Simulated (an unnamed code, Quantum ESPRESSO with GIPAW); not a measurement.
# CaBr2: recovering the 43Ca shift from two magnetic fields

The line of one Ca site of CaBr2 (atom 5; CaBr6; site symmetry 2/m) is simulated from calculated parameters (GIPAW shift with PBEsol, against aqueous Ca2+; field gradient by the unnamed code). Under fast MAS the central transition of 43Ca (spin 7/2, |γ|/2π = 2.8689 MHz/T) has its centre of gravity at 94.53 ppm at 9.4 T and at 95.79 ppm at 20 T. The cell is the Pnnm form of a database entry, atoms relaxed, static and at 0 K.

**Task.** Recover the isotropic shift and the quadrupolar product P_Q. What does that say of C_Q?

1. The centre of gravity is δ_cg = δ_iso − (3/40) F (P_Q/ν0)² × 10⁶, with F = [I(I+1) − 3/4]/[I²(2I−1)²] = 0.03401: a straight line in 1/ν0².

2. ν0 = 26.97 and 57.38 MHz, so 1/ν0² = 1.3750e-03 and 3.0374e-04 MHz⁻².

3. The slope is (94.53 − 95.79) / (1.3750e-03 − 3.0374e-04) = -1.1762e+03 ppm MHz², and the intercept δ_iso = 95.79 − slope × 3.0374e-04 = 96.1 ppm.

4. P_Q = √(−slope / [(3/40) F × 10⁶]) = 0.68 MHz.

5. P_Q = |C_Q|√(1 + η²/3), so |C_Q| lies between 0.59 (η = 1) and 0.68 MHz (η = 0); the shape of the line settles η. The calculation has |C_Q| = 0.68 MHz, η_Q = 0.04 and δ_iso = 96.2 ppm. Reading the 9.4 T position as the shift would be off by -1.6 ppm.

Measured cost of this study's runs, whether or not they are used above (PBEsol, CaBr2, 6 atoms, k-mesh 4×4×6), on shared hosts:

| program | run | cutoff | hardware | wall time |
| --- | --- | --- | --- | --- |
| unnamed code | SCF and fields at the nuclei | 420 eV | 8 threads of Arm Neoverse V1 | 2 s |

Each time is that of one step. Some steps read the files of earlier runs, which need not all be listed here.

[Hosts, paths, dates, database ids (printed as entryN), source tags and the programs' standing remarks are cut or masked in the printed files.]

[This study's Quantum ESPRESSO runs used a patched development version (8.0dev).]
